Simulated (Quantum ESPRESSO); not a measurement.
# TaC (Fm-3m): phonons by level of theory

Wanted: the same phonon run on TaC (Fm-3m) at several levels.

Method: DFT LDA, scalar-relativistic, plane waves, PseudoDojo norm-conserving pseudopotentials, in Quantum ESPRESSO 7.5.

The database entry behind the starting cell differs from later determinations by our own check (0.1 to 0.3 % short, probably kX units), so it need not match the best structure at ambient conditions.

**1. Starting point**

The structure is cubic, space group Fm-3m (No. 225). Conventional cell: a = 4.446 Å, b = 4.446 Å, c = 4.446 Å, α = 90.00°, β = 90.00°, γ = 90.00°. Nearest to Ta lie 6 C at 2.22 Å. Nearest to C lie 6 Ta at 2.22 Å. Farther neighbours are not listed.

**2. A probe with smearing**

A cheap run with smearing and empty bands tells whether the crystal has a gap, which decides between fixed occupations and smearing later on.

Input file probe.in:

```
 &control
    calculation='scf',
    prefix='x',
    outdir='./tmp',
    pseudo_dir='./pseudo',
    tprnfor=.true.,
    tstress=.true.,
    verbosity='high',
 /
 &system
    ibrav=0,
    nat=2,
    ntyp=2,
    ecutwfc=82.0,
    occupations='smearing',
    smearing='gaussian',
    degauss=0.01,
 /
 &electrons
    conv_thr=1.0d-07,
    mixing_beta=0.7,
    electron_maxstep=100,
 /
ATOMIC_SPECIES
 Ta    180.9479  Ta.upf
 C      12.0110  C.upf
CELL_PARAMETERS angstrom
     0.000000000    2.223000000    2.223000000
     2.223000000    0.000000000    2.223000000
     2.223000000    2.223000000    0.000000000
ATOMIC_POSITIONS crystal
 Ta     0.000000000   0.000000000   0.000000000
 C      0.500000000   0.500000000   0.500000000
K_POINTS automatic
 8 8 8 0 0 0
```

Command:

```console
OMP_NUM_THREADS=1 mpirun -n 4 pw.x -nk 4 -in probe.in > probe.out
```

What it wrote:

```text
[banners, grids, parts of the stress and lines that vanish by symmetry left out]
Program PWSCF v.7.5
     Message from routine setup:
     using ibrav=0 with symmetry is DISCOURAGED, use correct ibrav instead
[...]
kinetic-energy cutoff     =      82.0000  Ry
     charge density cutoff     =     328.0000  Ry
     scf convergence threshold =      1.0E-07
[...]
Exchange-correlation= SLA  PW   NOGX NOGC
                           (   1   4   0   0   0   0   0)
[...]
48 Sym. Ops., with inversion, found
[...]
(     0          1          0      )
                  (     0          0          1      )
[...]
( -0.0000000  1.0000000  0.0000000 )
                  ( -0.0000000  0.0000000  1.0000000 )
[...]
(     1          0         -1      )
                  (     0          0         -1      )
[...]
(  0.0000000 -1.0000000 -0.0000000 )
[...]
(    -1          1          0      )
                  (     0          1         -1      )
[...]
( -1.0000000  0.0000000 -0.0000000 )
                  ( -0.0000000  1.0000000 -0.0000000 )
[...]
number of k points=    29  Gaussian smearing, width (Ry)=  0.0100
[...]
End of self-consistent calculation
[...]
the Fermi energy is    19.8100 ev
!    total energy              =    -142.49703843 Ry
[...]
convergence has been achieved in   9 iterations
[...]
atom    1 type  1   force =    -0.00000000    0.00000000    0.00000000
     atom    2 type  2   force =    -0.00000000    0.00000000   -0.00000000
[...]
Total force =     0.000000     Total SCF correction =     0.000000
[...]
total   stress  (Ry/bohr**3)                   (kbar)     P=      -92.08
[...]
XML data file, charge density, pseudopotentials, collected wavefunctions

   JOB DONE.
```

Elapsed: 8.1 s, on 4 MPI ranks of Intel Xeon at 2.50GHz (Skylake/Cascade Lake), shared host.

Read from the output:

```yaml
volume_per_atom: 10.99 Å³
pressure: -9.208 GPa
gap_on_the_k_mesh: 0 eV
```

No gap opens on this mesh, so smearing is kept; the start stands at -9.2 GPa.

**3. Relaxing the cell and atoms**

The relaxation runs at a cutoff a fifth above that of the response, since stress converges more slowly with the basis than frequencies do. Forces and stress are brought to rest with tight thresholds.

Input file relax.in:

```
 &control
    calculation='vc-relax',
    prefix='x',
    outdir='./tmp',
    pseudo_dir='./pseudo',
    tprnfor=.true.,
    tstress=.true.,
    forc_conv_thr=2.0d-05,
    etot_conv_thr=1.0d-07,
    nstep=40,
 /
 &system
    ibrav=0,
    nat=2,
    ntyp=2,
    ecutwfc=98,
    occupations='smearing',
    smearing='mv',
    degauss=0.02,
 /
 &electrons
    conv_thr=1.0d-11,
    mixing_beta=0.7,
    electron_maxstep=100,
 /
 &ions
 /
 &cell
    press_conv_thr=0.2,
 /
ATOMIC_SPECIES
 Ta    180.9479  Ta.upf
 C      12.0110  C.upf
CELL_PARAMETERS angstrom
     0.000000000    2.223000000    2.223000000
     2.223000000    0.000000000    2.223000000
     2.223000000    2.223000000    0.000000000
ATOMIC_POSITIONS crystal
 Ta     0.000000000   0.000000000   0.000000000
 C      0.500000000   0.500000000   0.500000000
K_POINTS automatic
 14 14 14 0 0 0
```

Command:

```console
OMP_NUM_THREADS=1 mpirun -n 4 pw.x -nk 4 -in relax.in > relax.out
```

What it wrote:

```text
[banners, grids, parts of the stress and lines that vanish by symmetry left out]
[banner, memory and clock lines left out]
Program PWSCF v.7.5

[...]
kinetic-energy cutoff     =      98.0000  Ry
     charge density cutoff     =     392.0000  Ry
     scf convergence threshold =      1.0E-11
[...]
energy convergence thresh.=      1.0E-07
     force convergence thresh. =      2.0E-05
     press convergence thresh. =      2.0E-01
     Exchange-correlation= SLA  PW   NOGX NOGC
                           (   1   4   0   0   0   0   0)
[...]
48 Sym. Ops., with inversion, found
[...]
number of k points=   104  Marzari-Vanderbilt smearing, width (Ry)=  0.0200
[...]
End of self-consistent calculation
[...]
the Fermi energy is    19.6827 ev
!    total energy              =    -142.49708843 Ry
[...]
convergence has been achieved in  15 iterations
[...]
atom    1 type  1   force =     0.00000000   -0.00000000   -0.00000000
     atom    2 type  2   force =    -0.00000000   -0.00000000    0.00000000
     Total force =     0.000000     Total SCF correction =     0.000000
[...]
total   stress  (Ry/bohr**3)                   (kbar)     P=      -91.23
[...]
number of bfgs steps    =   0
[...]
CELL_PARAMETERS (angstrom)
[...]
ATOMIC_POSITIONS (crystal)
Ta              -0.0000000000        0.0000000000        0.0000000000
C                0.5000000000        0.5000000000        0.5000000000
[...]
New effective cutoffs (rho, wfc):  403.34  101.11
[...]
End of self-consistent calculation
[...]
the Fermi energy is    20.7154 ev
!    total energy              =    -142.49761647 Ry
[...]
convergence has been achieved in   8 iterations
[...]
atom    1 type  1   force =    -0.00000000   -0.00000000   -0.00000000
     atom    2 type  2   force =    -0.00000000    0.00000000   -0.00000000
     Total force =     0.000000     Total SCF correction =     0.000000
[...]
total   stress  (Ry/bohr**3)                   (kbar)     P=       75.07
[...]
number of bfgs steps    =   1
[...]
CELL_PARAMETERS (angstrom)
[...]
ATOMIC_POSITIONS (crystal)
Ta              -0.0000000000        0.0000000000        0.0000000000
C                0.5000000000        0.5000000000        0.5000000000
[...]
New effective cutoffs (rho, wfc):  397.76   99.71
[...]
End of self-consistent calculation
[...]
the Fermi energy is    20.2508 ev
!    total energy              =    -142.49833318 Ry
[...]
convergence has been achieved in  10 iterations
[...]
atom    1 type  1   force =    -0.00000000   -0.00000000   -0.00000000
     atom    2 type  2   force =     0.00000000    0.00000000    0.00000000
     Total force =     0.000000     Total SCF correction =     0.000000
[...]
total   stress  (Ry/bohr**3)                   (kbar)     P=       -3.07
[...]
number of bfgs steps    =   2
[...]
CELL_PARAMETERS (angstrom)
[...]
ATOMIC_POSITIONS (crystal)
[...]
New effective cutoffs (rho, wfc):  397.98   99.77
[...]
End of self-consistent calculation
[...]
the Fermi energy is    20.2691 ev
!    total energy              =    -142.49833446 Ry
[...]
convergence has been achieved in   7 iterations
[...]
atom    1 type  1   force =    -0.00000000   -0.00000000    0.00000000
     atom    2 type  2   force =    -0.00000000    0.00000000   -0.00000000
     Total force =     0.000000     Total SCF correction =     0.000000
[...]
total   stress  (Ry/bohr**3)                   (kbar)     P=       -0.10
[...]
number of bfgs steps    =   3
[...]
small trust_radius: resetting bfgs history
[...]
CELL_PARAMETERS (angstrom)
[...]
ATOMIC_POSITIONS (crystal)
[...]
New effective cutoffs (rho, wfc):  398.00   99.77
[...]
End of self-consistent calculation
[...]
the Fermi energy is    20.2701 ev
!    total energy              =    -142.49833446 Ry
[...]
convergence has been achieved in   4 iterations
[...]
atom    1 type  1   force =    -0.00000000   -0.00000000   -0.00000000
     atom    2 type  2   force =     0.00000000    0.00000000   -0.00000000
     Total force =     0.000000     Total SCF correction =     0.000000
[...]
total   stress  (Ry/bohr**3)                   (kbar)     P=        0.08
[...]
bfgs converged in   5 scf cycles and   4 bfgs steps
[...]
End of BFGS Geometry Optimization
     Final enthalpy           =    -142.4983344614 Ry
     File ./tmp/x.bfgs deleted, as requested
[...]
CELL_PARAMETERS (angstrom)
[...]
ATOMIC_POSITIONS (crystal)
Ta              -0.0000000000       -0.0000000000        0.0000000000
C                0.5000000000        0.5000000000        0.5000000000
[...]
Final scf calculation at the relaxed structure.
[...]
kinetic-energy cutoff     =      98.0000  Ry
     charge density cutoff     =     392.0000  Ry
     scf convergence threshold =      1.0E-13
[...]
press convergence thresh. =      2.0E-01
     Exchange-correlation= SLA  PW   NOGX NOGC
                           (   1   4   0   0   0   0   0)
[...]
48 Sym. Ops., with inversion, found
[...]
number of k points=   104  Marzari-Vanderbilt smearing, width (Ry)=  0.0200
[...]
End of self-consistent calculation
[...]
the Fermi energy is    20.2701 ev
!    total energy              =    -142.49833113 Ry
[...]
convergence has been achieved in  14 iterations
[...]
atom    1 type  1   force =    -0.00000000   -0.00000000    0.00000000
     atom    2 type  2   force =    -0.00000000   -0.00000000   -0.00000000
     Total force =     0.000000     Total SCF correction =     0.000000
[...]
total   stress  (Ry/bohr**3)                   (kbar)     P=        0.08
[...]
XML data file, charge density, pseudopotentials, collected wavefunctions
```

The job ended after 2.9 min (4 MPI ranks).

Relaxation path:

```
step  energy less that of the first step (eV)  largest force (eV/Å)  pressure (GPa)  volume (Å³)
   1                                   0.0000                0.0000           -9.12        21.97
   2                                  -0.0072                0.0000            7.51        20.96
   3                                  -0.0169                0.0000           -0.31        21.41
   4                                  -0.0170                0.0000           -0.01        21.39
   5                                  -0.0170                0.0000            0.01        21.39
   6                                  -0.0169                0.0000            0.01        21.39
```

```
conventional cell, symmetrised  before  after  change
                         a (Å)   4.446  4.406  -0.9 %
                         b (Å)   4.446  4.406  -0.9 %
                         c (Å)   4.446  4.406  -0.9 %
              volume (Å³/atom)   10.99  10.69  -2.7 %
```

Final coordinates:

```
CELL_PARAMETERS angstrom
0.00000 2.20318 2.20318
2.20318 0.00000 2.20318
2.20318 2.20318 0.00000
ATOMIC_POSITIONS crystal
Ta 0.00000 0.00000 0.00000
C 0.50000 0.50000 0.50000
```

The last row of the table of steps is pw.x's closing run on a basis chosen anew for the final cell, so its energy can jump.

Read from the output:

| Item | Value |
| --- | --- |
| volume per atom | 10.69 Å³ |
| pressure | 0.008 GPa |

The volume changes by -2.7 % from the cell with which this run began.

**4. Self-consistent run for the response**

The response is built on this ground state, so it is converged far tighter than an energy would need. Smearing stays on, as the first look found no gap above 0.3 eV.

Input file scf.in:

```
 &control
    calculation='scf',
    prefix='x',
    outdir='./tmp',
    pseudo_dir='./pseudo',
    tprnfor=.true.,
    tstress=.true.,
 /
 &system
    ibrav=0,
    nat=2,
    ntyp=2,
    ecutwfc=82.0,
    occupations='smearing',
    smearing='mv',
    degauss=0.02,
 /
 &electrons
    conv_thr=1.0d-12,
    mixing_beta=0.7,
    electron_maxstep=100,
 /
ATOMIC_SPECIES
 Ta    180.9479  Ta.upf
 C      12.0110  C.upf
CELL_PARAMETERS angstrom
     0.000000000    2.203183112    2.203183112
     2.203183112    0.000000000    2.203183112
     2.203183112    2.203183112    0.000000000
ATOMIC_POSITIONS crystal
 Ta     0.000000000   0.000000000   0.000000000
 C      0.500000000   0.500000000   0.500000000
K_POINTS automatic
 14 14 14 0 0 0
```

Command:

```console
OMP_NUM_THREADS=1 mpirun -n 4 pw.x -nk 4 -in scf.in > scf.out
```

What it wrote:

```text
[banners, grids, parts of the stress and lines that vanish by symmetry left out]
[banner, memory and clock lines left out]
Program PWSCF v.7.5

[...]
kinetic-energy cutoff     =      82.0000  Ry
     charge density cutoff     =     328.0000  Ry
     scf convergence threshold =      1.0E-12
[...]
Exchange-correlation= SLA  PW   NOGX NOGC
                           (   1   4   0   0   0   0   0)
[...]
48 Sym. Ops., with inversion, found
[...]
number of k points=   104  Marzari-Vanderbilt smearing, width (Ry)=  0.0200
[...]
End of self-consistent calculation
[...]
the Fermi energy is    20.2702 ev
!    total energy              =    -142.49826245 Ry
[...]
convergence has been achieved in  14 iterations
[...]
atom    1 type  1   force =     0.00000000    0.00000000   -0.00000000
     atom    2 type  2   force =     0.00000000   -0.00000000   -0.00000000
     Total force =     0.000000     Total SCF correction =     0.000000
[...]
total   stress  (Ry/bohr**3)                   (kbar)     P=       -0.52
[...]
XML data file, charge density, pseudopotentials, collected wavefunctions
```

Run time: 32 s. Hardware: 4 MPI ranks.

Numbers from this step:

```yaml
pressure: -0.05200 GPa
```

The cell stands at -0.052 GPa, close enough for phonons.

**5. Zone-centre response**

At q = 0 one unit cell holds all displacements; symmetry groups them into irreducible representations that are solved one by one. With smeared occupations no response to a homogeneous field can be asked.

Input file ph.in:

```
phonons
 &inputph
    prefix='x',
    outdir='./tmp',
    fildyn='g.dyn',
    tr2_ph=1.0d-18,
    alpha_mix(1)=0.4,
    nmix_ph=8,
 /
0.000000000000 0.000000000000 0.000000000000
```

Command:

```console
OMP_NUM_THREADS=1 mpirun -n 4 ph.x -nk 4 -in ph.in > ph.out
```

What it wrote:

```text
[banners, grids, parts of the stress and lines that vanish by symmetry left out]
[banner, memory and clock lines left out]
Program PHONON v.7.5

     ./tmp/x.save/

     IMPORTANT: XC functional enforced from input :
     Exchange-correlation= PW
                           (   1   4   0   0   0   0   0)
     Any further DFT definition will be discarded
     Please, verify this is what you really want

     G-vector sticks info

     Reading collected, re-writing distributed wavefunctions in ./tmp/

     Number and degeneracy of irreps per q-point
       N         xq(1)         xq(2)         xq(3)   N irreps
       1   0.000000000   0.000000000   0.000000000       2
        3   3

     Calculation of q =    0.0000000   0.0000000   0.0000000

Possibly too few bands at point    1   0.00000   0.00000   0.00000

     phonons

     bravais-lattice index     =            0
     lattice parameter (alat)  =       5.8880  a.u.
     unit-cell volume          =     144.3372 (a.u.)^3
     number of atoms/cell      =            2
     number of atomic types    =            2
     kinetic-energy cut-off    =      82.0000  Ry
     charge density cut-off    =     328.0000  Ry
     convergence threshold     =      1.0E-18
     beta                      =       0.4000
     number of iterations used =            8
     Exchange-correlation= PW
                           (   1   4   0   0   0   0   0)

     celldm(1)=    5.88795  celldm(2)=    0.00000  celldm(3)=    0.00000
     celldm(4)=    0.00000  celldm(5)=    0.00000  celldm(6)=    0.00000

     crystal axes: (cart. coord. in units of alat)
               a(1) = (  0.0000  0.7071  0.7071 )
               a(2) = (  0.7071  0.0000  0.7071 )
               a(3) = (  0.7071  0.7071  0.0000 )

     reciprocal axes: (cart. coord. in units 2 pi/alat)
               b(1) = ( -0.7071  0.7071  0.7071 )
               b(2) = (  0.7071 -0.7071  0.7071 )
               b(3) = (  0.7071  0.7071 -0.7071 )

     Atoms inside the unit cell:

     Cartesian axes

     site n.  atom      mass           positions (alat units)
        1  Ta    180.9479   tau(    1) = (    0.00000    0.00000    0.00000  )
        2  C      12.0110   tau(    2) = (    0.70711    0.70711    0.70711  )

     Computing dynamical matrix for
                    q = (   0.0000000   0.0000000   0.0000000 )

     49 Sym.Ops. (with q -> -q+G )

     G cutoff =  288.0335  (  14361 G-vectors)     FFT grid: ( 36, 36, 36)

     number of k points=   104  Marzari-Vanderbilt smearing, width (Ry)=  0.0200

     PseudoPot. # 1 for Ta read from file:
     ./pseudo/Ta.upf
     Pseudo is Norm-conserving + core correction, Zval = 13.0
     Using radial grid of 1432 points,  8 beta functions with:
                l(1) =   0
                l(2) =   0
                l(3) =   1
                l(4) =   1
                l(5) =   2
                l(6) =   2
                l(7) =   3
                l(8) =   3

     PseudoPot. # 2 for C  read from file:
     ./pseudo/C.upf
     Pseudo is Norm-conserving + core correction, Zval =  4.0
     Using radial grid of 1234 points,  4 beta functions with:
                l(1) =   0
                l(2) =   0
                l(3) =   1
                l(4) =   1

     Mode symmetry, O_h (m-3m)  point group:

     Atomic displacements:
     There are    2 irreducible representations

     Representation     1      3 modes -  To be done

     Representation     2      3 modes -  To be done

     Alpha used in Ewald sum =   2.8000

     Representation #   1 modes #   1   2   3

     Self-consistent Calculation
      iter #   1   av.it.:   6.1
      thresh= 1.000E-02 alpha_mix =  0.400 |ddv_scf|^2 =  2.306E-07
      iter #   2   av.it.:  11.2
      thresh= 4.802E-05 alpha_mix =  0.400 |ddv_scf|^2 =  2.651E-08
      iter #   3   av.it.:  11.6
      thresh= 1.628E-05 alpha_mix =  0.400 |ddv_scf|^2 =  4.165E-10
      iter #   4   av.it.:  12.0
      thresh= 2.041E-06 alpha_mix =  0.400 |ddv_scf|^2 =  1.673E-11
      iter #   5   av.it.:  12.1
      thresh= 4.090E-07 alpha_mix =  0.400 |ddv_scf|^2 =  1.978E-13
      iter #   6   av.it.:  11.8
      thresh= 4.447E-08 alpha_mix =  0.400 |ddv_scf|^2 =  2.721E-14
      iter #   7   av.it.:  12.2
      thresh= 1.649E-08 alpha_mix =  0.400 |ddv_scf|^2 =  3.696E-17
      iter #   8   av.it.:  11.9
      thresh= 6.080E-10 alpha_mix =  0.400 |ddv_scf|^2 =  4.720E-18
      iter #   9   av.it.:  12.1
      thresh= 2.172E-10 alpha_mix =  0.400 |ddv_scf|^2 =  2.601E-20

     End of self-consistent calculation

     Convergence has been achieved

     Representation #   2 modes #   4   5   6

     Self-consistent Calculation
      iter #   1   av.it.:   7.8
      thresh= 1.000E-02 alpha_mix =  0.400 |ddv_scf|^2 =  2.091E-06
      iter #   2   av.it.:  11.5
      thresh= 1.446E-04 alpha_mix =  0.400 |ddv_scf|^2 =  1.926E-07
      iter #   3   av.it.:  11.9
      thresh= 4.388E-05 alpha_mix =  0.400 |ddv_scf|^2 =  2.359E-09
      iter #   4   av.it.:  12.6
      thresh= 4.857E-06 alpha_mix =  0.400 |ddv_scf|^2 =  2.757E-11
      iter #   5   av.it.:  12.5
      thresh= 5.251E-07 alpha_mix =  0.400 |ddv_scf|^2 =  1.402E-12
      iter #   6   av.it.:  12.5
      thresh= 1.184E-07 alpha_mix =  0.400 |ddv_scf|^2 =  1.178E-13
      iter #   7   av.it.:  12.4
      thresh= 3.433E-08 alpha_mix =  0.400 |ddv_scf|^2 =  1.147E-16
      iter #   8   av.it.:  11.8
      thresh= 1.071E-09 alpha_mix =  0.400 |ddv_scf|^2 =  3.073E-17
      iter #   9   av.it.:  12.4
      thresh= 5.544E-10 alpha_mix =  0.400 |ddv_scf|^2 =  8.003E-20

     End of self-consistent calculation

     Convergence has been achieved

     Number of q in the star =    1
     List of q in the star:
          1   0.000000000   0.000000000   0.000000000

     Diagonalizing the dynamical matrix

     q = (    0.000000000   0.000000000   0.000000000 )

 **************************************************************************
     freq (    1) =      -0.004827 [THz] =      -0.161018 [cm-1]
     freq (    2) =      -0.004827 [THz] =      -0.161018 [cm-1]
     freq (    3) =      -0.004827 [THz] =      -0.161018 [cm-1]
     freq (    4) =      17.196414 [THz] =     573.610631 [cm-1]
     freq (    5) =      17.196414 [THz] =     573.610631 [cm-1]
     freq (    6) =      17.196414 [THz] =     573.610631 [cm-1]
 **************************************************************************

     Mode symmetry, O_h (m-3m)  point group:

     freq (   1-   3) =         -0.2  [cm-1]   --> T_1u G_15  G_4- I
     freq (   4-   6) =        573.6  [cm-1]   --> T_1u G_15  G_4- I
```

Wall time 4.8 min (4 MPI ranks).

Numbers from this step:

| Quantity | Value |
| --- | --- |
| largest acoustic frequency at the zone centre before the sum rule | -0.16 cm⁻¹ |
| highest optical zone-centre mode (no LO-TO term) | 573.6 cm⁻¹ |
| lowest optical zone-centre mode | 573.6 cm⁻¹ |

The acoustic modes at Γ come out as far as 0.2 cm⁻¹ from zero, where they should vanish, a small numerical error.

[end of part 1 of 3]

[Host names and launcher messages were left out of these logs when they were recorded.]

[Logs are printed without paths, hosts, clocks, repeated set-up lines and the standing remarks that a program may print on its own settings, such as how far it seeks lower states.]

[Hosts, paths, dates, database ids (printed as entryN), source tags and the programs' standing remarks are cut or masked in the printed files.]
